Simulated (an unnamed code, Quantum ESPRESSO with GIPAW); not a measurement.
# NMR of Pb3SrH16O12, a substituted supercell of SrH4O3, part 2 of 3

The unnamed code and Quantum ESPRESSO with GIPAW; PBE.

So far: Relaxation by DFT.

The structure was built from a prototype and need not be the compound's stable phase.

### Step 2. Field gradients

Quadrupolar couplings follow from the ground-state density, with its shape near the nuclei restored by PAW, so they come from a single point.

This step: DFT, PBE, plane waves, PAW, scalar-relativistic, field gradients; PAW set soft_1, on the relaxed atoms.

Contents of input.yaml:

```yaml
crystal:
  lattice:
    - [7.57813588, -0.00186414, 0.00087774]
    - [-0.00168438, 6.6290988, 0.00974469]
    - [-0.00191245, 0.00901136, 6.18805799]
  atoms:
    - { symbol: Pb, position: [0.00155519, 0.24085697, 0.63585243] }
    - { symbol: Pb, position: [0.50120841, 0.2442163, 0.62894719] }
[... 24 atom lines left out ...]
    - { symbol: O, position: [0.26139417, 0.74494213, 0.03919281] }
    - { symbol: O, position: [0.73850024, 0.74423439, 0.03940178] }
    - { symbol: O, position: [1.00013776, 0.37513187, 0.21576671] }
    - { symbol: O, position: [0.49977643, 0.38113631, 0.20885239] }
    - { symbol: O, position: [0.50018356, 0.86908424, 0.76731883] }
    - { symbol: O, position: [-0.00015032, 0.86046993, 0.7903477] }
kpoints:
  mp_grid: { grid: [3, 3, 3] }
scf:
  occupations: { method: fixed }
hamiltonian:
  xc: pbe
  pseudopotentials: { kind: paw, frozen_core: stored, paw: { folder: soft_1 } }
output:
  forces: true
  stress: true
  efg:
    quadrupole_moments_barn: { Sr: 0.305, H: 0.00285783, O: -0.02558 }
  write_density: true
  write_potential: true
  elf: true
  volumetric_format: npy
```

Command:

```bash
$ dft run input.yaml --threads 4 --pin off --max-ram 14336MiB --backend cpu --events-out ev --progress --plain --runs-dir out
```

The log of the run:

```text
[... set-up, SCF cycles and energies left out ...]
--- PAW observables at the nuclei: V_zz in 10²¹ V/m², potentials from the cell's mean, atoms counted from 1 ---
  atom   1  Pb V_zz =    -6.013964   η = 0.6374   by run symmetry: allowed
            electrostatic potential = -17488.060153 V   contact ρ = none
  atom   2  Pb V_zz =   +18.488870   η = 0.4505   by run symmetry: allowed
            electrostatic potential = -17488.384971 V   contact ρ = none
  atom   3  Pb V_zz =   +18.725178   η = 0.2030   by run symmetry: allowed
            electrostatic potential = -17488.376228 V   contact ρ = none
  atom   4  Sr V_zz =    +5.159027   η = 0.0455   by run symmetry: allowed   C_q = +38.0471 MHz
            electrostatic potential = -5507.625132 V   contact ρ = none
  atom   5  H  V_zz =    +4.146465   η = 0.0064   by run symmetry: allowed   C_q = +0.2865 MHz
            electrostatic potential = -39.170353 V   contact ρ = none
  atom   6  H  V_zz =    +4.142319   η = 0.0082   by run symmetry: allowed   C_q = +0.2862 MHz
            electrostatic potential = -39.177729 V   contact ρ = none
  atom   7  H  V_zz =    +4.252277   η = 0.0105   by run symmetry: allowed   C_q = +0.2938 MHz
            electrostatic potential = -39.211929 V   contact ρ = none
  atom   8  H  V_zz =    +4.254119   η = 0.0125   by run symmetry: allowed   C_q = +0.2940 MHz
            electrostatic potential = -39.218929 V   contact ρ = none
  atom   9  H  V_zz =    +4.246174   η = 0.0179   by run symmetry: allowed   C_q = +0.2934 MHz
            electrostatic potential = -39.017876 V   contact ρ = none
  atom  10  H  V_zz =    +4.247090   η = 0.0174   by run symmetry: allowed   C_q = +0.2935 MHz
            electrostatic potential = -39.026342 V   contact ρ = none
  atom  11  H  V_zz =    +4.291613   η = 0.0162   by run symmetry: allowed   C_q = +0.2966 MHz
            electrostatic potential = -39.026838 V   contact ρ = none
  atom  12  H  V_zz =    +4.287051   η = 0.0162   by run symmetry: allowed   C_q = +0.2962 MHz
            electrostatic potential = -39.031635 V   contact ρ = none
  atom  13  H  V_zz =    +2.352905   η = 0.1095   by run symmetry: allowed   C_q = +0.1626 MHz
            electrostatic potential = -38.630956 V   contact ρ = none
  atom  14  H  V_zz =    +2.125661   η = 0.1080   by run symmetry: allowed   C_q = +0.1469 MHz
            electrostatic potential = -38.582716 V   contact ρ = none
  atom  15  H  V_zz =    +2.114491   η = 0.1082   by run symmetry: allowed   C_q = +0.1461 MHz
            electrostatic potential = -38.578934 V   contact ρ = none
  atom  16  H  V_zz =    +2.346267   η = 0.1099   by run symmetry: allowed   C_q = +0.1621 MHz
            electrostatic potential = -38.632576 V   contact ρ = none
  atom  17  H  V_zz =    +2.283388   η = 0.1133   by run symmetry: allowed   C_q = +0.1578 MHz
            electrostatic potential = -38.595719 V   contact ρ = none
  atom  18  H  V_zz =    +2.282529   η = 0.1064   by run symmetry: allowed   C_q = +0.1577 MHz
            electrostatic potential = -38.614343 V   contact ρ = none
  atom  19  H  V_zz =    +2.283002   η = 0.1066   by run symmetry: allowed   C_q = +0.1578 MHz
            electrostatic potential = -38.613989 V   contact ρ = none
  atom  20  H  V_zz =    +2.289965   η = 0.1130   by run symmetry: allowed   C_q = +0.1582 MHz
            electrostatic potential = -38.595936 V   contact ρ = none
  atom  21  O  V_zz =   +10.781969   η = 0.2114   by run symmetry: allowed   C_q = -6.6689 MHz
            electrostatic potential = -621.146970 V   contact ρ = none
  atom  22  O  V_zz =   +10.780571   η = 0.2299   by run symmetry: allowed   C_q = -6.6680 MHz
            electrostatic potential = -621.155114 V   contact ρ = none
  atom  23  O  V_zz =   +11.228433   η = 0.2661   by run symmetry: allowed   C_q = -6.9450 MHz
            electrostatic potential = -621.206554 V   contact ρ = none
  atom  24  O  V_zz =   +11.237099   η = 0.2892   by run symmetry: allowed   C_q = -6.9504 MHz
            electrostatic potential = -621.214105 V   contact ρ = none
  atom  25  O  V_zz =   +12.055438   η = 0.1372   by run symmetry: allowed   C_q = -7.4565 MHz
            electrostatic potential = -621.111795 V   contact ρ = none
  atom  26  O  V_zz =   +12.080543   η = 0.1267   by run symmetry: allowed   C_q = -7.4721 MHz
            electrostatic potential = -621.121468 V   contact ρ = none
  atom  27  O  V_zz =   +12.572032   η = 0.1110   by run symmetry: allowed   C_q = -7.7761 MHz
            electrostatic potential = -621.156941 V   contact ρ = none
  atom  28  O  V_zz =   +12.554486   η = 0.1144   by run symmetry: allowed   C_q = -7.7652 MHz
            electrostatic potential = -621.160192 V   contact ρ = none
  atom  29  O  V_zz =    -9.089127   η = 0.7333   by run symmetry: allowed   C_q = +5.6218 MHz
            electrostatic potential = -620.468474 V   contact ρ = none
  atom  30  O  V_zz =   -10.349268   η = 0.7573   by run symmetry: allowed   C_q = +6.4012 MHz
            electrostatic potential = -620.536797 V   contact ρ = none
  atom  31  O  V_zz =    -9.936205   η = 0.7471   by run symmetry: allowed   C_q = +6.1458 MHz
            electrostatic potential = -620.509587 V   contact ρ = none
  atom  32  O  V_zz =   -10.292075   η = 0.7526   by run symmetry: allowed   C_q = +6.3659 MHz
            electrostatic potential = -620.486088 V   contact ρ = none
--- Band table (eV; the first three rows and the last of 14) ---
[...]
```

It took 29 s on 4 threads of Arm Neoverse V1, shared host; peak memory 1.1 GiB; 1.9 min of CPU time.

The largest coupling is 38.0 MHz, on Sr4 (Sr[8]).

Valence density in the ac plane at fractional y = 0.737, with atoms of Pb and Sr and O within 0.2 Å of it. It is the smooth field of the valence electrons, not physical close to the nuclei.

Ten even steps from '_' (0.0 e/Å³) to '@' (7.5 e/Å³), each cell a mean:
```
________..--::..____________..--::..______
__________________________________________
__________________________________________
__________________________________________
__________________________________________
__________________________________________
__________________________________________
__________________________________________
::..______________......________________::
**==..__________..::----..____________::++
@@**::__________..--::--::____________--%%
##==..__________..------::____________--**
--::______________..::::..____________..::
__________________________________________
________..--::______________..--::________
________--%%**::____________--%%**::______
________==@@##::____________==@@##::______
```
Columns run along a (7.6 Å), rows up along c (6.2 Å). Atoms in or near the plane, at fractional coordinates: Pb at (0.00, 0.36), Sr at (0.50, 0.36), O at (0.26, 0.04), O at (0.74, 0.04).

ELF in the ac plane at fractional y = 0.737, with atoms of Pb and Sr and O within 0.2 Å of it. It is the smooth field of the valence electrons, not physical close to the nuclei.

Ten even steps from '0' (0.01) to '9' (0.83), each cell a mean:
```
112599973000159998311
454257632222225774344
765112213555421221367
873000003677520000158
862000002688410000047
420012000465200120013
100012100000000221000
321112100344100221123
453112104999720121245
134210028978960011342
015310049814971002430
025310039957960002441
454212115999821221354
542258731465215873134
211599983000169998312
003896897100489689610
003895796100389579610
```
Columns run along a (7.6 Å), rows up along c (6.2 Å). Atoms in or near the plane, at fractional coordinates: Pb at (0.00, 0.36), Sr at (0.50, 0.36), O at (0.26, 0.04), O at (0.74, 0.04).

### Step 3. Ground state in pw.x

The magnetic response is built on the occupied wave functions of its own program, converged tightly since errors pass straight into the currents.

A patched development version of Quantum ESPRESSO. The PAW files were made with ld1.x from the pslibrary 1.0.0 recipes, with GIPAW reconstruction switched on.

Contents of scf.in:

```
&control
  calculation = 'scf'
  prefix = 'x'
  outdir = './tmp/'
  pseudo_dir = './'
/
&system
  ibrav = 0
  nat = 32
  ntyp = 4
  ecutwfc = 50
  ecutrho = 330
  nbnd = 70
  nosym = .true.
/
&electrons
  conv_thr = 1.0d-09
  mixing_beta = 0.7
  electron_maxstep = 100
/
ATOMIC_SPECIES
  Pb 207.200 Pb.pbe-dn-kjpaw_psl.1.0.0-gipaw.UPF
  Sr 87.620 Sr.pbe-spn-kjpaw_psl.1.0.0-gipaw.UPF
  H 1.008 H.pbe-kjpaw_psl.1.0.0-gipaw.UPF
  O 15.999 O.pbe-n-kjpaw_psl.1.0.0-gipaw.UPF
CELL_PARAMETERS angstrom
  7.57813588 -0.00186414 0.00087774
  -0.00168438 6.62909880 0.00974469
  -0.00191245 0.00901136 6.18805799
ATOMIC_POSITIONS crystal
  Pb 0.00155519 0.24085697 0.63585243
  Pb 0.50120841 0.24421630 0.62894719
  Pb 0.99957564 0.73730668 0.36018643
  Sr 0.49970678 0.75046355 0.35933267
  H 0.25827531 0.11734976 0.30829950
  H 0.74159887 0.11753487 0.30769903
  H 0.23649905 0.61346531 0.68320965
  H 0.76311212 0.61317953 0.68321352
  H 0.24374363 0.08994950 0.98503553
  H 0.75607045 0.09027129 0.98500525
  H 0.26455246 0.59954336 0.01839243
  H 0.73534689 0.59884664 0.01836435
  H 0.39672571 0.32472393 0.12295066
  H 0.89615860 0.32360098 0.12540786
  H 0.10390331 0.32334876 0.12519696
  H 0.60285372 0.32486738 0.12296874
  H 0.10460554 0.81739471 0.88268751
  H 0.60261393 0.82554115 0.86358662
  H 0.39761974 0.82592637 0.86357909
  H 0.89509119 0.81739299 0.88262659
  O 0.27169861 0.04569036 0.44528763
  O 0.72785583 0.04546012 0.44440695
  O 0.23643803 0.54833718 0.54225954
  O 0.76270006 0.54845714 0.54205690
  O 0.24567912 0.23611050 0.96961258
  O 0.75388297 0.23645179 0.96977217
  O 0.26139417 0.74494213 0.03919281
  O 0.73850024 0.74423439 0.03940178
  O 1.00013776 0.37513187 0.21576671
  O 0.49977643 0.38113631 0.20885239
  O 0.50018356 0.86908424 0.76731883
  O -0.00015032 0.86046993 0.79034770
K_POINTS automatic
  2 2 2 1 1 1
```

Command:

```bash
$ mpirun -np 4 pw.x -nk 2 -in scf.in > scf.out
```

The log of the run:

```text
bravais-lattice index     =            0
     lattice parameter (alat)  =      14.3206  a.u.
     unit-cell volume          =    2097.8137 (a.u.)^3
     number of atoms/cell      =           32
     number of atomic types    =            4
     number of electrons       =       140.00
     number of Kohn-Sham states=           70
     kinetic-energy cutoff     =      50.0000  Ry
     charge density cutoff     =     330.0000  Ry
     scf convergence threshold =      1.0E-09
     mixing beta               =       0.7000
     number of iterations used =            8  plain     mixing
     Exchange-correlation= SLA-PW-PBX-PBC
                           (   1   4   3   4   0   0   0)
[...]
Pb               14.00   207.20000     Pb( 1.00)
     Sr               10.00    87.62000     Sr( 1.00)
     H                 1.00     1.00800     H ( 1.00)
     O                 6.00    15.99900     O ( 1.00)

     No symmetry found
[...]
number of k points=     4
[...]
Dense  grid:   212403 G-vectors     FFT dimensions: (  90,  75,  72)

     Smooth grid:   100243 G-vectors     FFT dimensions: (  72,  60,  54)

     Check: negative core charge=   -0.000004

     Initial potential from superposition of free atoms

     starting charge     139.9852, renormalised to     140.0000
     Starting wfcs are   99 randomized atomic wfcs

     Self-consistent Calculation

     iteration #  1     ecut=    50.00 Ry     beta= 0.70
     Davidson diagonalization with overlap
     ethr =  1.00E-02,  avg # of iterations =  2.0

     total energy              =   -3388.05420862 Ry
     estimated scf accuracy    <       5.88590320 Ry

     iteration #  2     ecut=    50.00 Ry     beta= 0.70
     Davidson diagonalization with overlap
     ethr =  4.20E-03,  avg # of iterations =  7.0

     total energy              =   -3390.39636664 Ry
     estimated scf accuracy    <       6.03512848 Ry

     iteration #  3     ecut=    50.00 Ry     beta= 0.70
     Davidson diagonalization with overlap
     ethr =  4.20E-03,  avg # of iterations =  2.0

     total energy              =   -3390.06223098 Ry
     estimated scf accuracy    <       1.41282726 Ry

     iteration #  4     ecut=    50.00 Ry     beta= 0.70
     Davidson diagonalization with overlap
     ethr =  1.01E-03,  avg # of iterations =  8.5

     total energy              =   -3391.72851078 Ry
     estimated scf accuracy    <       1.82577501 Ry

     iteration #  5     ecut=    50.00 Ry     beta= 0.70
     Davidson diagonalization with overlap
     ethr =  1.01E-03,  avg # of iterations =  1.0

     total energy              =   -3391.37108520 Ry
     estimated scf accuracy    <       1.33325529 Ry

     iteration #  6     ecut=    50.00 Ry     beta= 0.70
     Davidson diagonalization with overlap
     ethr =  9.52E-04,  avg # of iterations =  2.0

     total energy              =   -3391.07984224 Ry
     estimated scf accuracy    <       0.52565518 Ry

[...]
total energy              =   -3391.45772576 Ry
[...]
iteration # 29     ecut=    50.00 Ry     beta= 0.70
     Davidson diagonalization with overlap
     ethr =  2.10E-11,  avg # of iterations =  2.0

     total energy              =   -3391.45772576 Ry
     estimated scf accuracy    <       0.00000001 Ry

     iteration # 30     ecut=    50.00 Ry     beta= 0.70
     Davidson diagonalization with overlap
     ethr =  7.82E-12,  avg # of iterations =  5.8

     total energy              =   -3391.45772576 Ry
     estimated scf accuracy    <          1.9E-09 Ry

     iteration # 31     ecut=    50.00 Ry     beta= 0.70
     Davidson diagonalization with overlap
     ethr =  1.38E-12,  avg # of iterations =  4.8

     End of self-consistent calculation
     [one-electron energies left out]

!    total energy              =   -3391.45772576 Ry
     total all-electron energy =   -133477.064720 Ry
     estimated scf accuracy    <          1.8E-10 Ry

     The total energy is the sum of the following terms:
     one-electron contribution =    -292.00220592 Ry
     hartree contribution      =     233.66744701 Ry
     xc contribution           =    -217.50613662 Ry
     ewald contribution        =    -586.91096683 Ry
     one-center paw contrib.   =   -2528.70586341 Ry

     convergence has been achieved in  31 iterations
[...]
JOB DONE.
```

(Part 2 of 3 ends here.)

[Banner, clock, file and message-heading lines were taken out of the pw.x and gipaw.x logs.]

[Logs are printed without paths, hosts, clocks, repeated set-up lines and the standing remarks that a program may print on its own settings, such as how far it seeks lower states.]

[Hosts, paths, dates, database ids (printed as entryN), source tags and the programs' standing remarks are cut or masked in the printed files.]

[Where a shifted k mesh is named, it is that of the shielding runs; field gradients and relaxations by the unnamed code can have run on the unshifted mesh.]

[This study's Quantum ESPRESSO runs used a patched development version (8.0dev).]
